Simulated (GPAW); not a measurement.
# Cost against accuracy in the optics of SiC (Moissanite), part 2 of 2

How far do the settings move the optical read-outs of SiC (Moissanite)?

GPAW 26.7.0; DFT, PBE, plane-wave PAW (GPAW data sets), scalar-relativistic, RPA, optical limit.

So far. Step 5 (Scissors of 3 eV): ε∞ goes from 6.76 to 5.17 and the main peak goes from 6.27 to 9.27 eV, at about the same cost with the bands' step included (this step alone took 14 s, against 14 s). Step 6 (ALDA kernel): ε∞ goes from 6.76 to 6.99 and the main peak goes from 6.27 to 6.25 eV, at about the same cost with the bands' step included (this step alone took 18 s, against 14 s).

**7. ALDA kernel with scissors of 0.5 eV (continued)**

Level of this step: DFT, PBE, plane-wave PAW (GPAW data sets), scalar-relativistic, linear-response TDDFT with the ALDA kernel, optical limit (GPAW).

The Im ε, E ∥ x has structure finer than the step of the table below, so its rows give means over 0.5 eV, whole bins alone (the curve runs from 0 to 14.0 eV). Peaks (eV: height): base run 6.28: 16.6, 7.38: 15.7; ALDA kernel with scissors of 0.5 eV 6.76: 18.5.

The runs together, line E ∥ x. Im ε, E ∥ x against photon energy; means over each step:

| photon energy (eV) | base run | ALDA kernel with scissors of 0.5 eV |
| --- | --- | --- |
| 0.5 | 0.0121 | 0.0106 |
| 1.0 | 0.0250 | 0.0218 |
| 1.5 | 0.0397 | 0.0343 |
| 2.0 | 0.0575 | 0.0491 |
| 2.5 | 0.0807 | 0.0677 |
| 3.0 | 0.113 | 0.0923 |
| 3.5 | 0.164 | 0.128 |
| 4.0 | 0.256 | 0.183 |
| 4.5 | 0.545 | 0.286 |
| 5.0 | 1.83 | 0.615 |
| 5.5 | 4.53 | 2.08 |
| 6.0 | 12.2 | 5.28 |
| 6.5 | 14.4 | 14.1 |
| 7.0 | 13.9 | 15.7 |
| 7.5 | 13.5 | 15.1 |
| 8.0 | 10.7 | 13.8 |
| 8.5 | 9.90 | 11.0 |
| 9.0 | 9.68 | 10.1 |
| 9.5 | 6.80 | 9.69 |
| 10.0 | 5.75 | 6.67 |
| 10.5 | 4.94 | 5.62 |
| 11.0 | 4.71 | 4.84 |
| 11.5 | 3.44 | 4.47 |
| 12.0 | 3.05 | 3.32 |
| 12.5 | 2.26 | 2.95 |
| 13.0 | 2.30 | 2.19 |
| 13.5 | 2.11 | 2.24 |

ε∞ goes from 6.76 to 6.61 and the main peak goes from 6.27 to 6.75 eV, at about the same cost with the bands' step included (this step alone took 18 s, against 14 s). Kernel and scissors change together here, so their effects are mixed.

**8. ALDA kernel with scissors of 1 eV**

ALDA on top of RPA lets exchange and correlation respond too.

Contents of df.py:

```python
from gpaw.response.df import DielectricFunction

df = DielectricFunction('full.gpw', frequencies={'type': 'nonlinear', 'domega0': 0.03, 'omega2': 8},
                        ecut=70,
                        eta=0.12,
                        nbands=33,
                        eshift=1,
                        txt='df.txt')
for direction in ['x', 'z']:
    df.get_dielectric_function(xc='ALDA', direction=direction, filename=f'df_{direction}.csv')
```

Run with:

```
OMP_NUM_THREADS=1 python df.py
```

Numbers of over 12 decimals in the logs are rounded to 6 here.

The log of the run:

```text
Using integrator: PointIntegrator
NonLinearFrequencyDescriptor(from 0.000 to 49.084 eV, 463 points)
Nonperiodic BCs:  [False False False]
Using integrator: PointIntegrator
NonLinearFrequencyDescriptor(from 0.000 to 49.084 eV, 463 points)
Nonperiodic BCs:  [False False False]

Calculating chi0 body with:
    Ground state adapter containing:
    Number of spins: 1
    Number of kpoints: 1008
    Number of irreducible kpoints: 112
    Number of completely occupied states: 8
    Number of partially occupied states: 8

    Linear response parametrization:
    q_c: [0.0, 0.0, 0.0]
[...]
Calculating chi0 optical extensions with:
    Ground state adapter containing:
    Number of spins: 1
    Number of kpoints: 1008
    Number of irreducible kpoints: 112
    Number of completely occupied states: 8
    Number of partially occupied states: 8

    Linear response parametrization:
    Number of frequency points: 463
    Planewave cutoff: 70.0
    Number of bands: 33
    Number of planewaves: 55
    Broadening (eta): 0.12
Integrating chi0 head and wings.

Symmetries of q_c:
    Direct symmetries (Uq -> q): 6
    Indirect symmetries (TUq -> q): 6
In total 12 allowed symmetries.

112 groups of equivalent kpoints. 88.888889% reduction.

Integral kind: spectral function wings
```

The job ended after 18 s (1 thread of Arm Neoverse V1, shared host; peak memory 0.52 GiB).

Read-outs, printed or worked out from the files:

| Quantity | Value |
| --- | --- |
| electronic dielectric constant ε∞, mean over x, y and z (by symmetry where fewer were run) | 6.287 |
| main peak of Im epsilon, first axis | 7.251 eV |

The Im ε, E ∥ x has structure finer than the step of the table below, so its rows give means over 0.25 eV, whole bins alone (the curve runs from 0 to 14.0 eV). Peaks (eV: height): base run 6.282: 16.6, 7.381: 15.7; ALDA kernel with scissors of 1 eV 7.267: 18.5, 8.330: 16.4.

The runs together, line E ∥ x. Im ε, E ∥ x against photon energy; means over each step:

| photon energy (eV) | base run | ALDA kernel with scissors of 1 eV |
| --- | --- | --- |
| 0.25 | 0.00599 | 0.00432 |
| 0.50 | 0.0121 | 0.00868 |
| 0.75 | 0.0183 | 0.0132 |
| 1.00 | 0.0250 | 0.0178 |
| 1.25 | 0.0320 | 0.0227 |
| 1.50 | 0.0396 | 0.0278 |
| 1.75 | 0.0480 | 0.0334 |
| 2.00 | 0.0574 | 0.0394 |
| 2.25 | 0.0681 | 0.0461 |
| 2.50 | 0.0804 | 0.0535 |
| 2.75 | 0.0951 | 0.0618 |
| 3.00 | 0.113 | 0.0714 |
| 3.25 | 0.135 | 0.0824 |
| 3.50 | 0.163 | 0.0954 |
| 3.75 | 0.200 | 0.111 |
| 4.00 | 0.252 | 0.130 |
| 4.25 | 0.337 | 0.154 |
| 4.50 | 0.507 | 0.184 |
| 4.75 | 1.00 | 0.226 |
| 5.00 | 1.79 | 0.284 |
| 5.25 | 3.03 | 0.379 |
| 5.50 | 4.36 | 0.571 |
| 5.75 | 7.27 | 1.14 |
| 6.00 | 12.1 | 2.03 |
| 6.25 | 16.0 | 3.48 |
| 6.50 | 14.1 | 5.05 |
| 6.75 | 13.4 | 8.58 |
| 7.00 | 13.7 | 14.2 |
| 7.25 | 15.2 | 17.9 |
| 7.50 | 13.5 | 15.2 |
| 7.75 | 11.2 | 14.6 |
| 8.00 | 10.6 | 14.9 |
| 8.25 | 10.5 | 16.2 |
| 8.50 | 9.88 | 13.6 |
| 8.75 | 9.78 | 11.5 |
| 9.00 | 9.81 | 10.9 |
| 9.25 | 8.51 | 10.8 |
| 9.50 | 6.50 | 10.1 |
| 9.75 | 6.22 | 10.00 |
| 10.00 | 5.91 | 9.83 |
| 10.25 | 4.87 | 8.34 |
| 10.50 | 4.93 | 6.38 |
| 10.75 | 5.07 | 6.18 |
| 11.00 | 4.81 | 5.75 |
| 11.25 | 3.94 | 4.75 |
| 11.50 | 3.42 | 4.85 |
| 11.75 | 3.30 | 4.90 |
| 12.00 | 3.13 | 4.58 |
| 12.25 | 2.50 | 3.75 |
| 12.50 | 2.23 | 3.30 |
| 12.75 | 2.22 | 3.23 |
| 13.00 | 2.37 | 3.03 |
| 13.25 | 2.19 | 2.41 |
| 13.50 | 2.10 | 2.17 |
| 13.75 | 2.04 | 2.18 |

ε∞ goes from 6.76 to 6.29 and the main peak goes from 6.27 to 7.25 eV, at about the same cost with the bands' step included (this step alone took 18 s, against 14 s). Kernel and scissors change together here, so their effects are mixed.

**9. Cost and result**

Times include the step that made the bands; memory is that of the last step alone.

Times are for 1 thread of Arm Neoverse V1, shared host. The runs compared:

| no. | run | electronic dielectric constant ε∞, mean over x, y and z (by symmetry where fewer were run) | main peak of Im epsilon, first axis (eV) | time | memory (GiB) |
| --- | --- | --- | --- | --- | --- |
| 1 | dielectric function, RPA | 6.757 | 6.274 | 2.5 min | 0.29 |
| 2 | scissors of 2 eV | 5.583 | 8.272 | 2.5 min | 0.29 |
| 3 | scissors of 3 eV | 5.166 | 9.273 | 2.5 min | 0.29 |
| 4 | ALDA kernel | 6.988 | 6.254 | 2.5 min | 0.52 |
| 5 | ALDA kernel with scissors of 0.5 eV | 6.614 | 6.750 | 2.5 min | 0.52 |
| 6 | ALDA kernel with scissors of 1 eV | 6.287 | 7.251 | 2.5 min | 0.52 |

**10. What came out**

* electronic dielectric constant ε∞, mean over x, y and z (by symmetry where fewer were run) (RPA): 6.76
* main peak of Im epsilon, first axis: 6.27 eV

In words: ε∞ moves most in “scissors of 3 eV” (-24 %), “scissors of 2 eV” (-17 %) and “ALDA kernel with scissors of 1 eV” (-7 %). On the mesh the gap is 2.31 eV and the least direct gap 4.07 eV, so on this mesh the band edges lie at different points. Across the runs of step 9 the electronic dielectric constant ε∞, mean over x, y and z (by symmetry where fewer were run) runs from 5.17 (scissors of 3 eV) to 6.99 (ALDA kernel). In the base spectrum excitons and phonon-assisted transitions are missing; PBE gaps are as a rule too small, which pulls the onset down and ε∞ up. The sum runs over mesh points, so small or evenly spaced maxima can still be ripples of the mesh.

[Machine, clock and banner lines and Python warnings are left out of the logs.]

[Logs are printed without paths, hosts, clocks, repeated set-up lines and the standing remarks that a program may print on its own settings, such as how far it seeks lower states.]

[Hosts, paths, dates, database ids (printed as entryN), source tags and the programs' standing remarks are cut or masked in the printed files.]
